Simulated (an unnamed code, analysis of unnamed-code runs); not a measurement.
# Preparing SrCl2 (Fm-3m) as a host crystal, part 2 of 2

Before any defect goes in: SrCl2 (Fm-3m) at rest, and how it screens a charge.

unnamed code; plane-wave PAW DFPT, PBE; dielectric tensors, Born charges and zone-centre modes of the host (the session's first sound run).

So far, mean electronic dielectric tensor: step 2 (dielectric tensors of the host) 2.88.

## Step 6: Defect free supercell relaxed from displaced atoms

This step: plane-wave PAW DFT, PBE; relaxation of the defect-free supercell from random displacements, a test of the host's stability (unnamed code).

pristine.rattled/input.yaml reads:

```yaml
crystal:
  lattice:
    - [-7.0387726672, 7.0387726672, 7.0387726672]
    - [7.0387726672, -7.0387726672, 7.0387726672]
    - [7.0387726672, 7.0387726672, -7.0387726672]
  atoms:
    - { symbol: Sr, position: [0.0, 0.0, 0.0] }
    - { symbol: Sr, position: [0.0, 0.25, 0.75] }
    - { symbol: Sr, position: [0.0, 0.5, 0.5] }
    - { symbol: Sr, position: [0.0, 0.75, 0.25] }
    - { symbol: Sr, position: [0.25, 0.0, 0.75] }
    - { symbol: Sr, position: [0.25, 0.25, 0.5] }
    - { symbol: Sr, position: [0.25, 0.5, 0.25] }
    - { symbol: Sr, position: [0.25, 0.75, 0.0] }
    - { symbol: Sr, position: [0.5, 0.0, 0.5] }
    - { symbol: Sr, position: [0.5, 0.25, 0.25] }
    - { symbol: Sr, position: [0.5, 0.5, 0.0] }
    - { symbol: Sr, position: [0.5, 0.75, 0.75] }
    - { symbol: Sr, position: [0.75, 0.0, 0.25] }
    - { symbol: Sr, position: [0.75, 0.25, 0.0] }
    - { symbol: Sr, position: [0.75, 0.5, 0.75] }
    - { symbol: Sr, position: [0.75, 0.75, 0.5] }
    - { symbol: Cl, position: [0.0, 0.0, 0.25] }
    - { symbol: Cl, position: [0.0, 0.25, 0.0] }
    - { symbol: Cl, position: [0.0, 0.5, 0.75] }
    - { symbol: Cl, position: [0.0, 0.75, 0.5] }
    - { symbol: Cl, position: [0.25, 0.0, 0.0] }
    - { symbol: Cl, position: [0.25, 0.25, 0.75] }
    - { symbol: Cl, position: [0.25, 0.5, 0.5] }
    - { symbol: Cl, position: [0.25, 0.75, 0.25] }
    - { symbol: Cl, position: [0.5, 0.0, 0.75] }
    - { symbol: Cl, position: [0.5, 0.25, 0.5] }
    - { symbol: Cl, position: [0.5, 0.5, 0.25] }
    - { symbol: Cl, position: [0.5, 0.75, 0.0] }
    - { symbol: Cl, position: [0.75, 0.0, 0.5] }
    - { symbol: Cl, position: [0.75, 0.25, 0.25] }
    - { symbol: Cl, position: [0.75, 0.5, 0.0] }
    - { symbol: Cl, position: [0.75, 0.75, 0.75] }
    - { symbol: Cl, position: [0.0, 0.0, 0.75] }
    - { symbol: Cl, position: [0.0, 0.25, 0.5] }
    - { symbol: Cl, position: [0.0, 0.5, 0.25] }
    - { symbol: Cl, position: [0.0, 0.75, 0.0] }
    - { symbol: Cl, position: [0.25, 0.0, 0.5] }
    - { symbol: Cl, position: [0.25, 0.25, 0.25] }
    - { symbol: Cl, position: [0.25, 0.5, 0.0] }
    - { symbol: Cl, position: [0.25, 0.75, 0.75] }
    - { symbol: Cl, position: [0.5, 0.0, 0.25] }
    - { symbol: Cl, position: [0.5, 0.25, 0.0] }
    - { symbol: Cl, position: [0.5, 0.5, 0.75] }
    - { symbol: Cl, position: [0.5, 0.75, 0.5] }
    - { symbol: Cl, position: [0.75, 0.0, 0.0] }
    - { symbol: Cl, position: [0.75, 0.25, 0.75] }
    - { symbol: Cl, position: [0.75, 0.5, 0.5] }
    - { symbol: Cl, position: [0.75, 0.75, 0.25] }
basis:
  ecutwfc: 420
  xc_grid: 2
hamiltonian:
  xc: pbe
kpoints:
  mp_grid: { grid: [1, 1, 1] }
scf:
  occupations: { method: fermi_dirac, width: 0.01 }
  max_iter: 80
output:
  forces: true
relax:
  f_tol: 0.01
  max_steps: 120
  random_displacement: { amplitude: 0.08, seed: 57 }
checkpoint:
  write: "../pristine.rattled.run"
  compress: false
  write_wavefunctions: false
  write_every: 100000
```

The run is started by

```
$ dft run input.yaml --threads 4 --pin off --max-ram 7536MiB --backend cpu --events-out ev --progress --plain --runs-dir out
```

Numbers of over 12 decimals in the logs are rounded to 6 here.

The log of the run:

```text
[...]
Crystal: 48 atoms, lattice volume = 1394.925 Å³
Basis set: ecut = 420 eV, 27211 PW (Γ), exchange–correlation on 180×180×180 points (8 copies of the dense FFT grid, shifted against one another)
Bands: 240, of which v1, the nominal top of the filled ones, is band 192 counted from 1 (191 counted from 0)
Symmetry: 1 space group operations
k-points: 1
[...]
SCF iter   1: F=—  HF=-91371.087596 eV  |F-HF|=—  |Δ(HF+E_count)|=         —  Δρ=3.61e-4  dr2=3.18e-3  ethr=1.77e-3  ⟨swp⟩=14.0  Hψ=1549  notcnv=0  defer=3
[...]
SCF iter   6: F=-91371.098238 eV  HF=-91371.098237 eV  |F-HF|=6.16e-8  |Δ(HF+E_count)|=   8.17e-7  Δρ=1.44e-6  dr2=4.17e-8  ethr=2.35e-10  ⟨swp⟩=2.0  Hψ=800  notcnv=0
SCF 1 converged in 6 iterations: F = -91371.098238 eV  dr2 = 4.17e-8
[...]
relax step   1: F+E_penalty+E_count = -91371.09823754 eV  Δ(F+E_penalty+E_count) = +0.000e0 eV  max|allowed force component| = 4.026e-1 eV/Å  Δτ_max = 0.0000 Å  (6 SCF iters, dr2 threshold 2.50e-6 eV, accepted)
[... the SCF cycles and remarks between the steps are left out from here to the last step ...]
relax step   2: F+E_penalty+E_count = -91371.47100354 eV  Δ(F+E_penalty+E_count) = -3.728e-1 eV  max|allowed force component| = 1.226e-1 eV/Å  Δτ_max = 0.1239 Å  (6 SCF iters, dr2 threshold 1.01e-5 eV, accepted)
relax step   3: F+E_penalty+E_count = -91371.51879595 eV  Δ(F+E_penalty+E_count) = -4.779e-2 eV  max|allowed force component| = 4.212e-3 eV/Å  Δτ_max = 0.0466 Å  (6 SCF iters, dr2 threshold 9.40e-7 eV, accepted)
iter 1 solved again at ethr=1.40e-11 eV; its pass at ethr=3.10e-3 eV (dr2=5.37e-8 eV) is discarded
[...]
SCF iter   2: F=-91371.518796 eV  HF=-91371.518796 eV  |F-HF|=3.44e-8  |Δ(HF+E_count)|=   7.33e-7  Δρ=8.43e-7  dr2=1.77e-8  ethr=1.39e-11  ⟨swp⟩=3.0  Hψ=612  notcnv=0
SCF 4 converged in 2 iterations: F = -91371.518796 eV  dr2 = 1.77e-8
relax step   4: F+E_penalty+E_count = -91371.51879596 eV  Δ(F+E_penalty+E_count) = -1.369e-8 eV  max|allowed force component| = 4.213e-3 eV/Å  Δτ_max = 0.0000 Å  (2 SCF iters, accepted)
SCF converged after 2 iterations
Free energy (F): -91371.518796 eV
[...]
Internal energy: -91371.518796 eV  (E = F + TS)
E sigma→0 (E₀):  -91371.518796 eV
Fermi energy:    5.481296 eV
[...]
--- Forces (eV/Å), atoms counted from 1 ---
  atom   1  Sr     0.00026034     0.00326150     0.00116428
  atom   2  Sr    -0.00116865     0.00127962     0.00044310
  atom   3  Sr    -0.00044033     0.00171039     0.00022252
  atom   4  Sr     0.00013303    -0.00222185    -0.00043163
  atom   5  Sr     0.00124425    -0.00051543    -0.00261419
  atom   6  Sr     0.00237761     0.00073119    -0.00123481
  atom   7  Sr     0.00087383    -0.00083589    -0.00203170
  atom   8  Sr    -0.00150507     0.00176916    -0.00119998
  atom   9  Sr     0.00072964    -0.00215438     0.00017730
  atom  10  Sr     0.00097885    -0.00118055     0.00170479
  atom  11  Sr    -0.00075617     0.00088717    -0.00109949
  atom  12  Sr     0.00054010     0.00062865     0.00229506
  atom  13  Sr    -0.00201899    -0.00277547     0.00000213
  atom  14  Sr    -0.00198870    -0.00034189    -0.00229141
  atom  15  Sr    -0.00120718     0.00087417    -0.00188070
  atom  16  Sr    -0.00009994     0.00078079     0.00143460
  atom  17  Cl     0.00009620    -0.00012187     0.00265346
  atom  18  Cl     0.00077706     0.00014181    -0.00145363
  atom  19  Cl     0.00235036    -0.00157460    -0.00342574
  atom  20  Cl    -0.00029272     0.00071039    -0.00126777
  atom  21  Cl     0.00043263     0.00225345    -0.00300507
  atom  22  Cl     0.00096851    -0.00033539     0.00085949
  atom  23  Cl    -0.00165485     0.00210235     0.00289351
  atom  24  Cl    -0.00066393    -0.00210384     0.00270981
  atom  25  Cl    -0.00355632    -0.00072202    -0.00247297
  atom  26  Cl    -0.00368608    -0.00259687    -0.00073273
  atom  27  Cl     0.00421325     0.00148689     0.00215724
  atom  28  Cl    -0.00167387     0.00182305     0.00190966
  atom  29  Cl     0.00048215    -0.00047466     0.00127257
  atom  30  Cl     0.00026863    -0.00159175     0.00047804
  atom  31  Cl     0.00160582     0.00018625     0.00143869
  atom  32  Cl     0.00105325    -0.00126441     0.00101300
  atom  33  Cl    -0.00147497    -0.00146132    -0.00272736
  atom  34  Cl     0.00064900    -0.00068116     0.00008350
  atom  35  Cl    -0.00121156    -0.00045542     0.00146847
  atom  36  Cl     0.00172543    -0.00138821    -0.00187904
  atom  37  Cl    -0.00030157    -0.00250577    -0.00078278
  atom  38  Cl     0.00065960     0.00082778     0.00235047
  atom  39  Cl     0.00203663    -0.00000892     0.00056655
  atom  40  Cl    -0.00083365     0.00274300    -0.00148260
  atom  41  Cl    -0.00057682    -0.00036714     0.00053322
  atom  42  Cl    -0.00059959    -0.00145786    -0.00109523
  atom  43  Cl    -0.00110722     0.00201248     0.00273976
  atom  44  Cl     0.00081418    -0.00152871     0.00191522
  atom  45  Cl    -0.00174087     0.00073081    -0.00009380
  atom  46  Cl     0.00037040     0.00160317    -0.00201746
  atom  47  Cl     0.00065826     0.00227938    -0.00143053
  atom  48  Cl     0.00226543    -0.00016063     0.00217767
  max |Σ_I F_I| component: 1.35e-5 eV/Å
--- Relaxed structure (4 steps of the walk, 4 accepted, 0 SCFs on fresh bases) ---
  F+E_penalty+E_count = -91371.51879596 eV   max|allowed force component| = 4.213e-3 eV/Å
  atoms:
    - { symbol: Sr, position: [0.000692, 0.001051, 0.000407] }
    - { symbol: Sr, position: [0.000899, 0.251156, 0.750509] }
    - { symbol: Sr, position: [0.000787, 0.501159, 0.500466] }
    - { symbol: Sr, position: [0.000972, 0.751073, 0.250592] }
    - { symbol: Sr, position: [0.251124, 0.001356, 0.750571] }
    - { symbol: Sr, position: [0.250824, 0.251011, 0.500428] }
    - { symbol: Sr, position: [0.250890, 0.501012, 0.250508] }
    - { symbol: Sr, position: [0.250907, 0.751295, 0.000545] }
    - { symbol: Sr, position: [0.501046, 0.001130, 0.500716] }
    - { symbol: Sr, position: [0.500824, 0.250986, 0.250561] }
    - { symbol: Sr, position: [0.500782, 0.501100, 0.000444] }
    - { symbol: Sr, position: [0.500714, 0.751078, 0.750574] }
    - { symbol: Sr, position: [0.750899, 0.001062, 0.250696] }
    - { symbol: Sr, position: [0.751067, 0.251346, 0.000674] }
    - { symbol: Sr, position: [0.751014, 0.501315, 0.750566] }
    - { symbol: Sr, position: [0.750771, 0.750988, 0.500472] }
    - { symbol: Cl, position: [0.000614, 0.000774, 0.250519] }
    - { symbol: Cl, position: [0.000956, 0.251192, 0.000573] }
    - { symbol: Cl, position: [0.001097, 0.501323, 0.750421] }
    - { symbol: Cl, position: [0.000965, 0.751362, 0.500563] }
    - { symbol: Cl, position: [0.250999, 0.001334, 0.000423] }
    - { symbol: Cl, position: [0.250899, 0.250992, 0.750473] }
    - { symbol: Cl, position: [0.250565, 0.500975, 0.500421] }
    - { symbol: Cl, position: [0.250936, 0.750917, 0.250666] }
    - { symbol: Cl, position: [0.501232, 0.001497, 0.750774] }
    - { symbol: Cl, position: [0.501136, 0.251450, 0.500900] }
    - { symbol: Cl, position: [0.500478, 0.500737, 0.250305] }
    - { symbol: Cl, position: [0.500739, 0.751258, 0.000636] }
    - { symbol: Cl, position: [0.750787, 0.000878, 0.500494] }
    - { symbol: Cl, position: [0.750881, 0.250974, 0.250652] }
    - { symbol: Cl, position: [0.750913, 0.501152, 0.000317] }
    - { symbol: Cl, position: [0.750884, 0.751034, 0.750616] }
    - { symbol: Cl, position: [0.000912, 0.001204, 0.750593] }
    - { symbol: Cl, position: [0.000856, 0.250996, 0.500560] }
    - { symbol: Cl, position: [0.000731, 0.501088, 0.250560] }
    - { symbol: Cl, position: [0.001217, 0.751279, 0.000637] }
    - { symbol: Cl, position: [0.251138, 0.001160, 0.500535] }
    - { symbol: Cl, position: [0.250616, 0.250767, 0.250514] }
    - { symbol: Cl, position: [0.250789, 0.501051, 0.000362] }
    - { symbol: Cl, position: [0.250923, 0.751367, 0.750419] }
    - { symbol: Cl, position: [0.500774, 0.001150, 0.250736] }
    - { symbol: Cl, position: [0.501220, 0.251382, 0.000756] }
    - { symbol: Cl, position: [0.500632, 0.501177, 0.750521] }
    - { symbol: Cl, position: [0.500865, 0.750938, 0.500697] }
    - { symbol: Cl, position: [0.750866, 0.001167, 0.000608] }
    - { symbol: Cl, position: [0.751153, 0.251312, 0.750488] }
    - { symbol: Cl, position: [0.750838, 0.501200, 0.500348] }
    - { symbol: Cl, position: [0.750592, 0.750688, 0.250362] }
```

Wall time 10 s (4 threads of Intel Xeon 6975P-C (Granite Rapids), shared host); peak memory 1.5 GiB.

Relaxation path:

```tsv
step	energy less that of the first step (eV)	largest force component (eV/Å)
1	0.0000	0.4026
2	-0.3728	0.1226
3	-0.4206	0.0042
4	-0.4206	0.0042
```

The relaxation ends 8.8 meV an atom lower than the displaced start, with a largest force component of 0.0042 eV/Å.

## Step 7: Outcome

* electronic dielectric constant: 2.88
* static dielectric constant: 8.52
* gap on the k-mesh of the response run (PBE): 5.24 eV
* supercell relaxed in its symmetry less the displaced and relaxed one: 0.000 eV
* energy an atom at the zone centre alone less that on the dense mesh: 0.004 eV

In words: Step 6: The energy fell by 0.421 eV from the randomly displaced start; the atoms end within 0.005 Å of the sites as typed, once the mean shift is taken out. The displaced cell ends within 0.01 eV of the symmetric one relaxed in its symmetry, so no lower structure shows in this supercell. The k-mesh can miss the band edges, so this gap is an upper bound at this level. All at zero temperature.

[Logs are printed without paths, hosts, clocks, repeated set-up lines and the standing remarks that a program may print on its own settings, such as how far it seeks lower states.]

[Hosts, paths, dates, database ids (printed as entryN), source tags and the programs' standing remarks are cut or masked in the printed files.]

[Runs of the host that timed out are not shown.]

[For some hosts the program warned that the k-mesh of the response run may be too coarse for force constants and the static dielectric constant; such warnings are not always shown.]
